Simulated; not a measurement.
# Charge state −1 of V_N-V_Be in Be3N2 (P6_3/mmc), part 3 of 3

Aim: the structure, spin and electronic states of V_N-V_Be in Be3N2 (P6_3/mmc) with charge −1. The model is a cell of 120 host atoms with 1 N and 1 Be taken out.

Plane-wave PAW DFT, PBEsol and r2SCAN; relaxation and single points of a defect supercell at fixed charge in a uniform background.

So far, integral of the absolute spin density (μB): step 3 (single point) 2.04.

### 4. Levels and charges at this geometry, r2SCAN

Level of this step: plane-wave PAW DFT, r2SCAN; single point of a charged defect supercell on the structure relaxed with PBEsol.

r2SCAN on the same structure is run to see how far the result rests on the functional, though not on the errors that semilocal functionals share; the sampling changes too, to one point at (¼, ¼, ¼), so differences hold both changes. This run also reports how far each state near the gap is spread, and the spin density at the nuclei.

The sampling is now one point at (¼, ¼, ¼).

Input file qm1_M2.r2scan/input.yaml:

```yaml
crystal:
  checkpoint: "../qm1_M2.relax.run"
  host: checkpoint
total_charge: -1
basis:
  ecutwfc: 500
  xc_grid: 2
hamiltonian:
  xc: r2scan
kpoints:
  mp_grid: { grid: [1, 1, 1], shift: [0.25, 0.25, 0.25] }
magnetization:
  spin_polarized: true
  initial_magnetization: 2
  spin_locking: { lock_magnetization: hard }
scf:
  occupations: { method: fermi_dirac, width: 0.01 }
  max_iter: 80
output:
  forces: true
  eigenvalues: true
  charged_corrections:
    epsilon: [4.54, 4.54, 5.47]
    static_epsilon: [11.71, 11.71, 32.82]
    defect_position: [0.5, 0.583333, 0.539123]
  eigenstates: { localisation: true }
  populations: true
  efg: {}
  band_densities: [{ bands: [v1, v1] }, { bands: [c1, c1] }]
  write_density: true
  write_potential: true
  volumetric_format: npy
checkpoint:
  write: "../qm1_M2.r2scan.run"
  compress: false
  write_wavefunctions: false
  write_every: 100000
```

On the command line:

```console
$ dft run input.yaml --threads 4 --pin off --max-ram 7536MiB --backend cpu --events-out ev --progress --plain --runs-dir out
```

Numbers of over 12 decimals in the logs are rounded to 6 here.

What it wrote:

```text
[...]
Warning: This run holds its total moment fixed (magnetization.spin_locking.lock_magnetization: hard) and mixes its density by anderson or broyden (scf.mixing.algorithm, typed or taken by auto). [...]
[...]
Crystal: 118 atoms, lattice volume = 812.349 Å³
Basis set: ecut = 500 eV, 20549 PW (Γ), exchange–correlation on 144×144×144 points (8 copies of the dense FFT grid, shifted against one another)
Bands: 308, of which v1, the nominal top of the filled ones, is band 189 counted from 1 (188 counted from 0)
Symmetry: 1 space group operations
[...]
k-points: 1
[...]
Starting moments: Σ|m| = 2 μB on 118 of 118 sites
[...]
--- Löwdin populations: 118 sites ---
  site symbol       q [e]    m [muB]
     0     Be      0.5068     0.0000
     1     Be      0.5066     0.0001
[...]
5     Be      0.6135     0.1304
[...]
41     Be      0.6071     0.1301
[...]
53      N      6.8535     0.0134
[...]
93     Be      0.6236     0.1419
[...]
98     Be      0.5038    -0.0008
    99     Be      0.6153     0.1414
  [... 4 atoms left out ...]
   104     Be      0.5192     0.0063
   105     Be      0.4962    -0.0001
  [... 4 atoms left out ...]
   110      N      6.8555     0.0145
  [... 4 atoms left out ...]
   115      N      6.9506     0.0100
  [... 2 atoms left out ...]
  spilling = 0.047926 (of n_electrons = 378.000000)
--- Band densities, each state counted as filled ---
  window                                       electrons  max residual (eV)  cut levels
  bands: [v1, v1]                    1.000000 + 1.000000             3.7e-4           0
  bands: [c1, c1]                    1.000000 + 1.000000             2.4e-4           0
[key lines of the parts left out:]
SCF converged after 14 iterations
Magnetization: 2.0000 μB (190.0000 up, 188.0000 down)
Free energy (F): -24837.913500 eV
Fermi energy:    10.533796 (↑ 11.857489, ↓ 8.625631) eV
```

Wall time 2.2 min (4 threads of Arm Neoverse V1, shared host); peak memory 3.5 GiB.

Under r2SCAN at one point at (¼, ¼, ¼) the largest force component on this structure is 0.25 eV/Å, so it isn't at rest in these settings.

Under r2SCAN at one point at (¼, ¼, ¼), the highest filled state is spin up, spread over 12 of 118 atoms, and the lowest empty one, 1.39 eV below it, is spin down, spread over 15 of 118 atoms.

The largest moments in the atoms' spheres: Be94 0.06, Be6 0.05, Be100 0.05, Be42 0.04, N112 0.04, N23 0.04 μB.

Isotropic hyperfine couplings from the contact spin densities (Fermi contact term with core polarisation, no dipolar part), the largest:

| atom | isotope | distance from the centre (Å) | contact spin density (e/Å³) | A (MHz) |
| --- | --- | --- | --- | --- |
| Be94 | 9Be | 2.33 | 0.288 | -13.4 |
| Be100 | 9Be | 1.91 | 0.265 | -12.3 |
| Be6 | 9Be | 2.36 | 0.254 | -11.8 |
| N53 | 14N | 5.02 | 0.417 | 10.0 |
| N112 | 14N | 3.06 | 0.413 | 9.9 |

Spin density in the ab plane at fractional z = 0.539, through the centre, with atoms of Be and N within 0.45 Å of it.

Ten even steps from '0' (0.00 e/Å³) to '9' (0.16 e/Å³), each cell a mean:
```
0000000000000000000000000000
0000000000000000000000000000
0000000000000000000000000000
0000100000000000001000000000
0000000000000000001000000000
0000000000000000000000000000
0000000000000000000000000011
0000000000100000012200010000
0000000000000001245310110000
0000000000000012467510110000
0000000000111123699500100000
0000000001333335798200000000
0000000003565445663000000000
0000000015886433310000000000
0000010027985321000000000000
0000020015642100001000000000
0110010001110000000110000000
0100011000000000000000000000
0000000001100000000000000000
0000000000000000000000001000
0000000000000000000000000000
0000000011000000000000000000
0000000110000000000000000000
0000000000000000000000000000
```
Columns run along a (9.8 Å), rows up along b (9.8 Å). Atoms in or near the plane, at fractional coordinates: Be at (0.00, 0.17), Be at (0.17, 0.00), Be at (0.31, 0.32), N at (0.00, 0.00), N at (0.16, 0.33), N at (0.33, 0.17), Be at (0.00, 0.67), Be at (0.16, 0.50), Be at (0.33, 0.83), N at (0.00, 0.50), N at (0.17, 0.84), N at (0.32, 0.66), Be at (0.50, 0.16), Be at (0.67, 0.00) and more.

From the caveats of place-levels on the PBEsol run of this state at a 2×2×2 shifted mesh, each cut to its opening words:

- charge −1 (2 μB): it parts from the run at its places by a charge that spreads by about 2.2 Å along one vector (1.5 Å or more is wide), by its potential at epsilon [4.54, 4.54, [...]
- charge −1 (2 μB): its moments are held at its close (magnetization.spin_locking), by a field of 1.014 eV a Bohr magneton, and its energy and levels are of the state that this [...]

### 5. What came out

```yaml
charge: −1
total_moment: 2.00 μB, locked in the input
energy_over_the_lowest_state_of_this_charge_uncorrected: 2.81 eV
energy_gained_in_the_first_finished_relaxation_of_this_state_as_set_up: 4.20 eV, from the randomly displaced start
largest_displacement_from_the_ideal_sites_pbesol: 0.29 Å
atoms_nearest_to_the_centre_pbesol: Be 1.91, Be 1.93, Be 2.08, N 2.29, N 2.29, N 2.29, Be 2.33 Å
correction_by_place_levels_image_charge_and_alignment_pbesol: 0.35 eV
highest_filled_state_at_the_first_k_point_pbesol_2x2x2_shifted_mesh: spin up, spread over 15 of 118 atoms
lowest_empty_state_at_the_first_k_point_pbesol_2x2x2_shifted_mesh: 1.82 eV below it, spin down, spread over 16 of 118 atoms
largest_contact_hyperfine_coupling_pbesol_2x2x2_shifted_mesh: -10.2 MHz (9Be, Be94)
highest_filled_state_at_the_first_k_point_r2scan_one_point_at: spin up, spread over 12 of 118 atoms
lowest_empty_state_at_the_first_k_point_r2scan_one_point_at: 1.39 eV below it, spin down, spread over 15 of 118 atoms
```

At charge −1 the cell relaxes by 4.20 eV from its start (a figure that depends in part on that start) in its first finished relaxation; after the last one (PBEsol) atoms stand up to 0.29 Å from the ideal sites; at the first k-point (PBEsol, 2×2×2 shifted mesh) the highest filled state is spread over 15 of 118 atoms and the lowest empty one lies 1.82 eV below it. place-levels (PBEsol) holds charge −1 at 0 μB (lowest) and 2 μB (2.81 eV over the lowest), and puts (0/−1) at 1.05 eV (no change of the lowest state) above the valence top, with a gap of 3.25 eV. Another run of this charge, with another spin or start, lies 2.81 eV lower under PBEsol at a 2×2×2 shifted mesh, so this is not the ground state. The energy fell by 4.197 eV from the randomly displaced start; against the sites as typed, Be106 ends farthest off, by 0.29 Å. Keep in mind (PBEsol results): PBEsol makes the gap too small and tends to spread out bound carriers.

[Logs are printed without paths, hosts, clocks, repeated set-up lines and the standing remarks that a program may print on its own settings, such as how far it seeks lower states.]

[Hosts, paths, dates, database ids (printed as entryN), source tags and the programs' standing remarks are cut or masked in the printed files.]

[A defect's name tells the site on which it was built; relaxed atoms can leave that site.]

[For some hosts the program warned that the k-mesh of the response run may be too coarse for force constants and the static dielectric constant; such warnings are not shown here.]
